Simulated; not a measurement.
**V_K in KF (Fm-3m), charge +1**

Wanted: the geometry of V_K at charge +1 in KF (Fm-3m), and the states that it brings. We take a cell of 54 host atoms with 1 K taken out.

Main program and level: unnamed code; plane-wave PAW DFT, PBEsol; relaxation and single points of a defect supercell at fixed charge in a uniform background.

**1. The structure**

The cell holds 53 atoms: 26 K and 27 F. Its edges and angles: a = 11.262 Å, b = 11.262 Å, c = 11.262 Å, α = 60.0°, β = 60.0°, γ = 60.0°. It derives from KF (space group Fm-3m). Nearest the centre at fractional (0.667, 0.667, 0.333): F28 at 2.65 Å, F32 at 2.65 Å, F44 at 2.65 Å, F34 at 2.65 Å, F46 at 2.65 Å, F50 at 2.65 Å, K13 at 3.75 Å, K9 at 3.75 Å. The cell carries charge +1.

Screening for the image-charge correction: ε∞ = 2.02, ε0 = 6.21, from a response run on this crystal (DFPT, PBEsol) at that run's own cell.

The cell's shortest repeat is 11.3 Å.

**2. Relaxation, PBEsol**

Random displacements of about 0.05 Å break the site symmetry at the start, so that the relaxation can reach a distorted minimum if there is one. Forces are taken at one point at (¼, ¼, ¼). The cell holds 1 electron fewer than the neutral one, with a uniform background that keeps it neutral on the whole.

A first try with fixed occupations did not converge (100 cycles in all, 50 s). This run has a Fermi–Dirac width of 0.01 eV.

The input, qp1.relax_smeared/input.yaml:

```yaml
crystal:
  lattice:
    - [0.0, 7.9632402, 7.9632402]
    - [7.9632402, 0.0, 7.9632402]
    - [7.9632402, 7.9632402, 0.0]
  atoms:
    - { symbol: K, position: [0.0, 0.0, 0.0] }
    - { symbol: F, position: [0.16666667, 0.16666667, 0.16666667] }
    - { symbol: K, position: [0.0, 0.0, 0.33333333] }
    - { symbol: F, position: [0.16666667, 0.16666667, 0.5] }
    - { symbol: K, position: [0.0, 0.0, 0.66666667] }
    - { symbol: F, position: [0.16666667, 0.16666667, 0.83333333] }
    - { symbol: K, position: [0.0, 0.33333333, 0.0] }
    - { symbol: F, position: [0.16666667, 0.5, 0.16666667] }
    - { symbol: K, position: [0.0, 0.33333333, 0.33333333] }
    - { symbol: F, position: [0.16666667, 0.5, 0.5] }
    - { symbol: K, position: [0.0, 0.33333333, 0.66666667] }
    - { symbol: F, position: [0.16666667, 0.5, 0.83333333] }
    - { symbol: K, position: [0.0, 0.66666667, 0.0] }
    - { symbol: F, position: [0.16666667, 0.83333333, 0.16666667] }
    - { symbol: K, position: [0.0, 0.66666667, 0.33333333] }
    - { symbol: F, position: [0.16666667, 0.83333333, 0.5] }
    - { symbol: K, position: [0.0, 0.66666667, 0.66666667] }
    - { symbol: F, position: [0.16666667, 0.83333333, 0.83333333] }
    - { symbol: K, position: [0.33333333, 0.0, 0.0] }
    - { symbol: F, position: [0.5, 0.16666667, 0.16666667] }
    - { symbol: K, position: [0.33333333, 0.0, 0.33333333] }
    - { symbol: F, position: [0.5, 0.16666667, 0.5] }
    - { symbol: K, position: [0.33333333, 0.0, 0.66666667] }
    - { symbol: F, position: [0.5, 0.16666667, 0.83333333] }
    - { symbol: K, position: [0.33333333, 0.33333333, 0.0] }
    - { symbol: F, position: [0.5, 0.5, 0.16666667] }
    - { symbol: K, position: [0.33333333, 0.33333333, 0.33333333] }
    - { symbol: F, position: [0.5, 0.5, 0.5] }
    - { symbol: K, position: [0.33333333, 0.33333333, 0.66666667] }
    - { symbol: F, position: [0.5, 0.5, 0.83333333] }
    - { symbol: K, position: [0.33333333, 0.66666667, 0.0] }
    - { symbol: F, position: [0.5, 0.83333333, 0.16666667] }
    - { symbol: K, position: [0.33333333, 0.66666667, 0.33333333] }
    - { symbol: F, position: [0.5, 0.83333333, 0.5] }
    - { symbol: K, position: [0.33333333, 0.66666667, 0.66666667] }
    - { symbol: F, position: [0.5, 0.83333333, 0.83333333] }
    - { symbol: K, position: [0.66666667, 0.0, 0.0] }
    - { symbol: F, position: [0.83333333, 0.16666667, 0.16666667] }
    - { symbol: K, position: [0.66666667, 0.0, 0.33333333] }
    - { symbol: F, position: [0.83333333, 0.16666667, 0.5] }
    - { symbol: K, position: [0.66666667, 0.0, 0.66666667] }
    - { symbol: F, position: [0.83333333, 0.16666667, 0.83333333] }
    - { symbol: K, position: [0.66666667, 0.33333333, 0.0] }
    - { symbol: F, position: [0.83333333, 0.5, 0.16666667] }
    - { symbol: K, position: [0.66666667, 0.33333333, 0.33333333] }
    - { symbol: F, position: [0.83333333, 0.5, 0.5] }
    - { symbol: K, position: [0.66666667, 0.33333333, 0.66666667] }
    - { symbol: F, position: [0.83333333, 0.5, 0.83333333] }
    - { symbol: K, position: [0.66666667, 0.66666667, 0.0] }
    - { symbol: F, position: [0.83333333, 0.83333333, 0.16666667] }
    - { symbol: F, position: [0.83333333, 0.83333333, 0.5] }
    - { symbol: K, position: [0.66666667, 0.66666667, 0.66666667] }
    - { symbol: F, position: [0.83333333, 0.83333333, 0.83333333] }
  host:
    repeats: [3, 3, 3]
    atoms:
      - { symbol: K, position: [0.0, 0.0, 0.0] }
      - { symbol: F, position: [0.5, 0.5, 0.5] }
total_charge: 1
basis:
  ecutwfc: 420
  xc_grid: 2
hamiltonian:
  xc: pbesol
  pseudopotentials: { kind: paw, paw: { folder: soft_1 }, xc_functional: pbe }
kpoints:
  mp_grid: { grid: [1, 1, 1], shift: [0.25, 0.25, 0.25] }
scf:
  occupations: { method: fermi_dirac, width: 0.01 }
  max_iter: 100
output:
  forces: true
  charged_corrections:
    epsilon: 2.02
    static_epsilon: 6.21
    defect_position: [0.666667, 0.666667, 0.333333]
relax:
  f_tol: 0.02
  max_steps: 80
  random_displacement: { amplitude: 0.05, seed: 2465 }
checkpoint:
  write: "../qp1.relax_smeared.run"
  compress: false
  write_wavefunctions: true
  write_every: 100000
```

Started as:

```
dft run input.yaml --threads 4 --pin off --max-ram 7536MiB --backend cpu --events-out ev --progress --plain --runs-dir out
```

Numbers of over 12 decimals in the logs are rounded to 6 here.

The program printed:

```text
[... repeated set-up lines and file paths are left out, and long positions are rounded to six places ...]
Engine: dft, aarch64-unknown-linux-gnu
Pseudopotentials: kind: paw
Pseudopotential: K, paw, valence charge 9, recommended cutoff 420 eV (normal), soft_1/K.paw
Pseudopotential: F, paw, valence charge 7, recommended cutoff 420 eV (normal), soft_1/F.paw
Functional definition: PBEsol
  exchange = pbesol_x
  correlation = pbesol_c
Crystal: 53 atoms, lattice volume = 1009.949 Å³
Basis set: ecut = 420 eV, 19795 PW (Γ), exchange–correlation on 160×160×160 points (8 copies of the dense FFT grid, shifted against one another)
Bands: 264, of which v1, the nominal top of the filled ones, is band 211 counted from 1 (210 counted from 0)
Symmetry: 1 space group operations
k-points: 1
Non-local potential: K, projectors of the file, l = 0: 3, l = 1: 2, l = 2: 2
Non-local potential: F, projectors of the file, l = 0: 2, l = 1: 2, l = 2: 1
PAW form: soft (Blöchl's): semilocal exchange-correlation on the pseudo side does not see the compensation charge
PAW frozen core: K, regenerated for the run's functional, and the local potential with it (the file was generated under x = pbe(κ = 0.804, μ = 0.219515), c = pbe(β = 0.066725))
PAW frozen core: F, regenerated for the run's functional, and the local potential with it (the file was generated under x = pbe(κ = 0.804, μ = 0.219515), c = pbe(β = 0.066725))
PAW one-centre angular grid: K, 110 points (default); XC on 64 Gauss nodes
PAW one-centre angular grid: F, 110 points (default); XC on 64 Gauss nodes
Initial density: superposition of atomic densities (chi_scale 0.1, normalization cell, long waves kept (reshape's long-wave potential 0.35 eV rms))
Initial wavefunctions: pseudopotential atomic-orbital guess
Functional: x = pbesol(κ = 0.804, μ = 0.123457), c = pbesol(β = 0.046)
SCF iter   1: F=—  HF=-61185.874767 eV  |F-HF|=—  |Δ(HF+E_count)|=         —  Δρ=2.06e-1  dr2=3.90e2  ethr=3.10e-3  ⟨swp⟩=7.0  Hψ=1099  notcnv=0  defer=28
preconditioner: auto → LDOS  [insulator: Δε(μ)=0.075 eV  Ē_g=14.811 eV  σ=0.010 eV  W_gap=0.95  n_scr=228 (ndim 8)  ℏωp=22.5 eV  f_vac=0.013  D(μ)=8.85/eV (n_scr^D=26)  ε∞_Penn≈3.3  β→1.0]
SCF iter   2: F=—  HF=-61319.414861 eV  |F-HF|=—  |Δ(HF+E_count)|=    1.34e2  Δρ=3.19e-1  dr2=6.38e2  ethr=3.10e-3  ⟨swp⟩=6.0  Hψ=696  notcnv=0  defer=47
SCF iter   3: F=—  HF=-61126.686287 eV  |F-HF|=—  |Δ(HF+E_count)|=    1.93e2  Δρ=1.30e-1  dr2=1.20e2  ethr=3.10e-3  ⟨swp⟩=4.0  Hψ=611  notcnv=0  defer=47
SCF iter   4: F=—  HF=-61096.314623 eV  |F-HF|=—  |Δ(HF+E_count)|=    3.04e1  Δρ=5.31e-2  dr2=3.52e1  ethr=3.10e-3  ⟨swp⟩=4.0  Hψ=568  notcnv=0  defer=47
SCF iter   5: F=—  HF=-61096.515114 eV  |F-HF|=—  |Δ(HF+E_count)|=   2.00e-1  Δρ=4.44e-2  dr2=1.90e1  ethr=3.10e-3  ⟨swp⟩=4.0  Hψ=500  notcnv=0  defer=47
SCF iter   6: F=—  HF=-61096.152848 eV  |F-HF|=—  |Δ(HF+E_count)|=   3.62e-1  Δρ=4.35e-2  dr2=2.47e1  ethr=3.10e-3  ⟨swp⟩=2.0  Hψ=495  notcnv=0  defer=47
SCF iter   7: F=—  HF=-61096.169281 eV  |F-HF|=—  |Δ(HF+E_count)|=   1.64e-2  Δρ=4.56e-2  dr2=2.96e1  ethr=3.10e-3  ⟨swp⟩=2.0  Hψ=305  notcnv=0  defer=47
SCF iter   8: F=—  HF=-61096.023126 eV  |F-HF|=—  |Δ(HF+E_count)|=   1.46e-1  Δρ=4.46e-2  dr2=2.30e1  ethr=3.10e-3  ⟨swp⟩=1.0  Hψ=217  notcnv=0  defer=47
SCF iter   9: F=—  HF=-61095.738492 eV  |F-HF|=—  |Δ(HF+E_count)|=   2.85e-1  Δρ=4.61e-2  dr2=2.45e1  ethr=3.10e-3  ⟨swp⟩=1.0  Hψ=217  notcnv=0  defer=47
SCF iter  10: F=—  HF=-61095.757163 eV  |F-HF|=—  |Δ(HF+E_count)|=   1.87e-2  Δρ=4.92e-2  dr2=2.52e1  ethr=3.10e-3  ⟨swp⟩=1.0  Hψ=304  notcnv=0  defer=47
SCF iter  11: F=—  HF=-61095.208305 eV  |F-HF|=—  |Δ(HF+E_count)|=   5.49e-1  Δρ=2.78e-2  dr2=7.38e0  ethr=3.10e-3  ⟨swp⟩=1.0  Hψ=217  notcnv=0  defer=47
SCF iter  12: F=—  HF=-61095.005605 eV  |F-HF|=—  |Δ(HF+E_count)|=   2.03e-1  Δρ=2.95e-2  dr2=1.06e1  ethr=1.75e-3  ⟨swp⟩=3.0  Hψ=485  notcnv=0  defer=47
SCF iter  13: F=—  HF=-61095.165798 eV  |F-HF|=—  |Δ(HF+E_count)|=   1.60e-1  Δρ=5.00e-2  dr2=2.62e1  ethr=1.75e-3  ⟨swp⟩=2.0  Hψ=469  notcnv=0  defer=47  recentre
SCF iter  14: F=—  HF=-61095.788640 eV  |F-HF|=—  |Δ(HF+E_count)|=   6.23e-1  Δρ=5.46e-2  dr2=3.31e1  ethr=1.75e-3  ⟨swp⟩=3.0  Hψ=398  notcnv=0  defer=47
SCF iter  15: F=—  HF=-61094.763013 eV  |F-HF|=—  |Δ(HF+E_count)|=    1.03e0  Δρ=1.76e-2  dr2=3.26e0  ethr=1.75e-3  ⟨swp⟩=2.0  Hψ=309  notcnv=0  defer=47
SCF iter  16: F=—  HF=-61094.767800 eV  |F-HF|=—  |Δ(HF+E_count)|=   4.79e-3  Δρ=1.76e-2  dr2=2.99e0  ethr=7.73e-4  ⟨swp⟩=2.0  Hψ=307  notcnv=0  defer=47
SCF iter  17: F=—  HF=-61094.764711 eV  |F-HF|=—  |Δ(HF+E_count)|=   3.09e-3  Δρ=2.40e-2  dr2=7.63e0  ethr=7.08e-4  ⟨swp⟩=1.0  Hψ=217  notcnv=0  defer=47  recentre
SCF iter  18: F=—  HF=-61094.707528 eV  |F-HF|=—  |Δ(HF+E_count)|=   5.72e-2  Δρ=1.50e-2  dr2=3.11e0  ethr=7.08e-4  ⟨swp⟩=1.0  Hψ=217  notcnv=0  defer=47
SCF iter  19: F=—  HF=-61094.787621 eV  |F-HF|=—  |Δ(HF+E_count)|=   8.01e-2  Δρ=4.28e-2  dr2=1.91e1  ethr=7.08e-4  ⟨swp⟩=1.0  Hψ=217  notcnv=0  defer=47  recentre
SCF iter  20: F=—  HF=-61094.648128 eV  |F-HF|=—  |Δ(HF+E_count)|=   1.39e-1  Δρ=1.30e-2  dr2=1.86e0  ethr=7.08e-4  ⟨swp⟩=2.0  Hψ=305  notcnv=0  defer=47
SCF iter  21: F=—  HF=-61094.740435 eV  |F-HF|=—  |Δ(HF+E_count)|=   9.23e-2  Δρ=3.59e-2  dr2=1.82e1  ethr=4.41e-4  ⟨swp⟩=3.0  Hψ=226  notcnv=0  defer=47  recentre
SCF iter  22: F=—  HF=-61094.652204 eV  |F-HF|=—  |Δ(HF+E_count)|=   8.82e-2  Δρ=1.43e-2  dr2=2.52e0  ethr=4.41e-4  ⟨swp⟩=3.0  Hψ=225  notcnv=0  defer=47
SCF iter  23: F=—  HF=-61094.604639 eV  |F-HF|=—  |Δ(HF+E_count)|=   4.76e-2  Δρ=1.09e-2  dr2=1.70e0  ethr=4.41e-4  ⟨swp⟩=1.0  Hψ=304  notcnv=0  defer=47
SCF iter  24: F=—  HF=-61094.593532 eV  |F-HF|=—  |Δ(HF+E_count)|=   1.11e-2  Δρ=9.34e-3  dr2=1.19e0  ethr=4.03e-4  ⟨swp⟩=1.0  Hψ=217  notcnv=0  defer=47
SCF iter  25: F=—  HF=-61094.577146 eV  |F-HF|=—  |Δ(HF+E_count)|=   1.64e-2  Δρ=6.99e-3  dr2=5.44e-1  ethr=2.81e-4  ⟨swp⟩=1.0  Hψ=217  notcnv=0  defer=47
SCF iter  26: F=—  HF=-61094.587244 eV  |F-HF|=—  |Δ(HF+E_count)|=   1.01e-2  Δρ=7.59e-3  dr2=8.17e-1  ethr=1.29e-4  ⟨swp⟩=1.0  Hψ=217  notcnv=0  defer=47
SCF iter  27: F=—  HF=-61094.585411 eV  |F-HF|=—  |Δ(HF+E_count)|=   1.83e-3  Δρ=6.93e-3  dr2=6.83e-1  ethr=1.29e-4  ⟨swp⟩=1.0  Hψ=217  notcnv=0  defer=47
SCF iter  28: F=—  HF=-61094.585935 eV  |F-HF|=—  |Δ(HF+E_count)|=   5.24e-4  Δρ=6.20e-3  dr2=5.58e-1  ethr=1.29e-4  ⟨swp⟩=1.0  Hψ=217  notcnv=0  defer=47
SCF iter  29: F=—  HF=-61094.578700 eV  |F-HF|=—  |Δ(HF+E_count)|=   7.23e-3  Δρ=4.44e-3  dr2=2.90e-1  ethr=1.29e-4  ⟨swp⟩=1.0  Hψ=217  notcnv=0  defer=47
[...]
SCF iter  44: F=—  HF=-61094.573284 eV  |F-HF|=—  |Δ(HF+E_count)|=   1.24e-6  Δρ=6.52e-5  dr2=5.93e-5  ethr=2.28e-8  ⟨swp⟩=1.0  Hψ=217  notcnv=0  defer=47
SCF iter  45: F=—  HF=-61094.573283 eV  |F-HF|=—  |Δ(HF+E_count)|=   3.31e-7  Δρ=5.73e-5  dr2=4.12e-5  ethr=1.41e-8  ⟨swp⟩=1.0  Hψ=217  notcnv=0  defer=47
SCF iter  46: F=—  HF=-61094.573282 eV  |F-HF|=—  |Δ(HF+E_count)|=   1.43e-6  Δρ=3.89e-5  dr2=2.11e-5  ethr=9.77e-9  ⟨swp⟩=1.0  Hψ=217  notcnv=0  defer=47
SCF iter  47: F=-61094.573276 eV  HF=-61094.573282 eV  |F-HF|=5.88e-6  |Δ(HF+E_count)|=   2.72e-7  Δρ=2.41e-5  dr2=7.63e-6  ethr=2.37e-9  ⟨swp⟩=2.0  Hψ=521  notcnv=0
SCF 1 converged in 47 iterations: F = -61094.573276 eV  dr2 = 7.63e-6
  greatest PAW one-centre occupation: 0.987 electrons in one spin orbital (limit 2), on the K atom at site 26 (counted from 0), in its partial waves of l = 0
relax step   1: F+E_penalty+E_count = -61094.57327580 eV  Δ(F+E_penalty+E_count) = +0.000e0 eV  max|allowed force component| = 4.589e-1 eV/Å  Δτ_max = 0.0000 Å  (47 SCF iters, dr2 threshold 1.00e-5 eV, accepted)
[... the SCF cycles and remarks between the steps are left out from here to the last step ...]
relax step   2: F+E_penalty+E_count = -61095.01657263 eV  Δ(F+E_penalty+E_count) = -4.433e-1 eV  max|allowed force component| = 6.900e-2 eV/Å  Δτ_max = 0.1975 Å  (39 SCF iters, dr2 threshold 1.32e-5 eV, accepted)
iter 1 solved again at ethr=6.33e-5 eV; its pass at ethr=3.10e-3 eV (dr2=2.67e-1 eV) is discarded
SCF iter   1: F=—  HF=-61095.067021 eV  |F-HF|=—  |Δ(HF+E_count)|=         —  Δρ=4.89e-3  dr2=2.69e-1  ethr=6.33e-5  ⟨swp⟩=2.0  Hψ=828  notcnv=0  defer=47
[...]
SCF iter  12: F=—  HF=-61095.033189 eV  |F-HF|=—  |Δ(HF+E_count)|=   2.22e-5  Δρ=1.05e-4  dr2=1.71e-4  ethr=7.72e-8  ⟨swp⟩=1.0  Hψ=217  notcnv=0  defer=47
SCF iter  13: F=—  HF=-61095.033183 eV  |F-HF|=—  |Δ(HF+E_count)|=   5.96e-6  Δρ=6.39e-5  dr2=6.20e-5  ethr=4.05e-8  ⟨swp⟩=1.0  Hψ=217  notcnv=0  defer=47
SCF iter  14: F=—  HF=-61095.034600 eV  |F-HF|=—  |Δ(HF+E_count)|=   1.42e-3  Δρ=4.99e-5  dr2=3.71e-5  ethr=1.47e-8  ⟨swp⟩=1.0  Hψ=264  notcnv=0  defer=47
SCF iter  15: F=—  HF=-61095.034600 eV  |F-HF|=—  |Δ(HF+E_count)|=   1.59e-7  Δρ=4.24e-5  dr2=2.37e-5  ethr=8.78e-9  ⟨swp⟩=1.0  Hψ=217  notcnv=0  defer=47
SCF iter  16: F=—  HF=-61095.034599 eV  |F-HF|=—  |Δ(HF+E_count)|=   7.22e-7  Δρ=3.03e-5  dr2=1.39e-5  ethr=5.62e-9  ⟨swp⟩=1.0  Hψ=217  notcnv=0  defer=47
SCF iter  17: F=—  HF=-61095.034599 eV  |F-HF|=—  |Δ(HF+E_count)|=   2.08e-7  Δρ=2.16e-5  dr2=7.52e-6  ethr=3.29e-9  ⟨swp⟩=1.0  Hψ=217  notcnv=0  defer=47
SCF iter  18: F=—  HF=-61095.034599 eV  |F-HF|=—  |Δ(HF+E_count)|=   2.14e-7  Δρ=1.58e-5  dr2=3.85e-6  ethr=1.78e-9  ⟨swp⟩=1.0  Hψ=217  notcnv=0  defer=47
SCF iter  19: F=—  HF=-61095.034599 eV  |F-HF|=—  |Δ(HF+E_count)|=   7.87e-8  Δρ=1.36e-5  dr2=2.64e-6  ethr=9.12e-10  ⟨swp⟩=1.0  Hψ=217  notcnv=0  defer=47
SCF iter  20: F=—  HF=-61095.034599 eV  |F-HF|=—  |Δ(HF+E_count)|=   3.43e-9  Δρ=1.06e-5  dr2=1.70e-6  ethr=6.25e-10  ⟨swp⟩=1.0  Hψ=217  notcnv=0  defer=47
SCF iter  21: F=—  HF=-61095.034599 eV  |F-HF|=—  |Δ(HF+E_count)|=   4.24e-8  Δρ=8.52e-6  dr2=9.36e-7  ethr=4.02e-10  ⟨swp⟩=1.0  Hψ=217  notcnv=0  defer=47
SCF iter  22: F=—  HF=-61095.034599 eV  |F-HF|=—  |Δ(HF+E_count)|=   5.81e-8  Δρ=5.26e-6  dr2=3.27e-7  ethr=2.22e-10  ⟨swp⟩=1.0  Hψ=217  notcnv=0  defer=47
SCF iter  23: F=—  HF=-61095.034599 eV  |F-HF|=—  |Δ(HF+E_count)|=   1.39e-8  Δρ=3.33e-6  dr2=1.52e-7  ethr=7.75e-11  ⟨swp⟩=1.0  Hψ=217  notcnv=0  defer=47
SCF iter  24: F=-61095.034599 eV  HF=-61095.034599 eV  |F-HF|=7.92e-8  |Δ(HF+E_count)|=   7.97e-9  Δρ=2.41e-6  dr2=8.71e-8  ethr=2.37e-11  ⟨swp⟩=3.0  Hψ=541  notcnv=0
SCF 3 converged in 24 iterations: F = -61095.034599 eV  dr2 = 8.71e-8
relax step   3: F+E_penalty+E_count = -61095.03459875 eV  Δ(F+E_penalty+E_count) = -1.803e-2 eV  max|allowed force component| = 3.639e-3 eV/Å  Δτ_max = 0.0337 Å  (24 SCF iters, accepted)
NSCF: frozen V_eff on 1 k-points
the band table was solved once a step of the walk had ended and its energy, with any forces and stress, was formed, with the checks that follow a solve (1118 applications of the Hamiltonian). They found nothing against the state; [...]
SCF converged after 24 iterations
Free energy (F): -61095.034599 eV
Harris-Foulkes:  -61095.034599 eV  (|F-HF|=7.92e-8)
Internal energy: -61094.989470 eV  (E = F + TS)
E sigma→0 (E₀):  -61095.012035 eV
Entropy (-TS):   -0.045128 eV (-0.851 meV/atom)
Fermi energy:    1.004159 eV
--- Per-component energies (eV) ---
  E_band       = -3380.521540
  E_kinetic    = 11960.892780
  E_local      = -30322.735758  (includes V_loc(G=0)·N_el)
  E_nonlocal   = 2711.730134
  E_hartree    = 10963.598360
  E_xc         = -5543.247909
  E_vxc        = -6934.578077  (∫ρ·V_xc dr)
  E_paw        = -25150.380792  (= ΣΔE_a)
  E_vpaw       = -2723.044900  (= ΣTr[D̂ρ^β])
  E_aug_tail   = 0.018667  (compensation charges beyond the density's cutoff)
  E_ewald      = -25718.815922
  E_core_change = 3.950969  (= ΣΔE_core)
  E_smearing   = -0.045128  (= −TS)
  E_closure    = -0.000000  (closes the sum)
  E_deformation_potential = 12.660385  (in the stress; not in F)
  Σ components = -61095.034599   (vs F -61095.034599, Δ=0.00e0)
--- Forces (eV/Å), atoms counted from 1 ---
  atom   1  K      0.00153988    -0.00012554     0.00025659
  atom   2  F      0.00150294     0.00156117     0.00010378
  [... 25 atoms left out ...]
  atom  28  F      0.00275245    -0.00157557    -0.00100284
  [... 3 atoms left out ...]
  atom  32  F     -0.00045713    -0.00306461     0.00030317
  atom  33  K      0.00061340     0.00127487    -0.00012620
  atom  34  F      0.00085410    -0.00215949    -0.00327730
  atom  35  K      0.00104796     0.00049310    -0.00173332
  [... 8 atoms left out ...]
  atom  44  F     -0.00098248     0.00318324    -0.00023184
  atom  45  K     -0.00073455     0.00104910    -0.00261551
  atom  46  F     -0.00039118    -0.00063260    -0.00069873
  atom  47  K     -0.00157316    -0.00125000     0.00097092
  [... 2 atoms left out ...]
  atom  50  F      0.00022962    -0.00224483     0.00080287
  [... 3 atoms left out ...]
  max |Σ_I F_I| component: 2.89e-5 eV/Å
--- Charged-cell corrections in eV (Makov–Payne, q = +1.000 e, ε = 6.210) ---
  F (periodic)     = -61095.034599  (uncorrected; the corrections below are reported, never added to it)
  E_corr1          = +0.333762  (monopole, q²α_M/2εL)
  F Makov-Payne    = -61094.700837  (F + E_corr1; no measured alignment; for a localised charge, not one spread in a band: unchecked)
  no potential alignment in this run, which stands beside a crystal: run the host's input off dft write-host-input, and read the two finished runs by dft place-levels (neither reads a slab, a wire or a sheet, whose cell leaves a vacuum)
--- Band table (eV) ---
  k-point 0: bands = ["-24.6442", "-24.6074", "-24.5863", "-24.5804", [... 256 left out ...] "11.6354", "11.6530", "11.8506", "11.8605"]
--- Relaxed structure (3 steps of the walk, 3 accepted, 0 SCFs on fresh bases) ---
  F+E_penalty+E_count = -61095.03459875 eV   max|allowed force component| = 3.639e-3 eV/Å
  atoms:
    - { symbol: K, position: [0.002933, 0.002982, -0.003478] }
    - { symbol: F, position: [0.166313, 0.166923, 0.166394] }
    [... 25 atoms left out ...]
    - { symbol: F, position: [0.487731, 0.487589, 0.511844] }
    [... 3 atoms left out ...]
    - { symbol: F, position: [0.487369, 0.845975, 0.154018] }
    - { symbol: K, position: [0.338627, 0.666886, 0.332836] }
    - { symbol: F, position: [0.487676, 0.846049, 0.511640] }
    - { symbol: K, position: [0.339002, 0.666922, 0.660233] }
    [... 8 atoms left out ...]
    - { symbol: F, position: [0.845624, 0.488041, 0.153400] }
    - { symbol: K, position: [0.666649, 0.339234, 0.332585] }
    - { symbol: F, position: [0.845625, 0.487551, 0.512038] }
    - { symbol: K, position: [0.666506, 0.338886, 0.660857] }
    [... 2 atoms left out ...]
    - { symbol: F, position: [0.845814, 0.845769, 0.153649] }
    [... 3 atoms left out ...]
```

Run time: 80 s. Hardware: 4 threads of Arm Neoverse V2, shared host; peak memory 1.7 GiB; 5 min of CPU time.

Step by step:

| step | energy less that of the first step (eV) | largest force component (eV/Å) |
| --- | --- | --- |
| 1 | 0.0000 | 0.4589 |
| 2 | -0.4433 | 0.0690 |
| 3 | -0.4613 | 0.0036 |

The atoms that moved most (Å, from the sites as typed, ahead of the random displacement, the mean shift of all atoms taken out):

| atom | dx | dy | dz | length |
| --- | --- | --- | --- | --- |
| F46 | 0.000 | 0.199 | -0.002 | 0.199 |
| F44 | -0.198 | -0.002 | 0.002 | 0.198 |
| F50 | -0.002 | 0.001 | 0.198 | 0.198 |
| F28 | -0.002 | 0.002 | -0.197 | 0.197 |
| F34 | 0.197 | 0.000 | 0.002 | 0.197 |
| F32 | 0.003 | -0.196 | -0.001 | 0.196 |
| K35 | -0.046 | 0.000 | 0.046 | 0.066 |
| K37 | 0.001 | 0.045 | -0.046 | 0.065 |

The largest force component ends at 0.0036 eV/Å, within the tolerance of 0.02 eV/Å. The energy fell by 0.46 eV, counted from the randomly displaced start.

The atoms nearest to the centre after the run:

| atom | distance (Å) |
| --- | --- |
| F46 | 2.848 |
| F34 | 2.848 |
| F28 | 2.851 |
| F50 | 2.853 |
| F44 | 2.855 |
| F32 | 2.856 |
| K35 | 3.686 |
| K52 | 3.686 |
| K15 | 3.687 |
| K9 | 3.689 |
| K47 | 3.690 |
| K39 | 3.690 |
| K45 | 3.692 |
| K37 | 3.694 |
| K13 | 3.695 |
| K33 | 3.696 |

[end of part 1 of 2]

[Logs are printed without paths, hosts, clocks, repeated set-up lines and the standing remarks that a program may print on its own settings, such as how far it seeks lower states.]

[Hosts, paths, dates, database ids (printed as entryN), source tags and the programs' standing remarks are cut or masked in the printed files.]

[A defect's name tells the site on which it was built; relaxed atoms can leave that site.]

[For some hosts the program warned that the k-mesh of the response run may be too coarse for force constants and the static dielectric constant; such warnings are not shown here.]
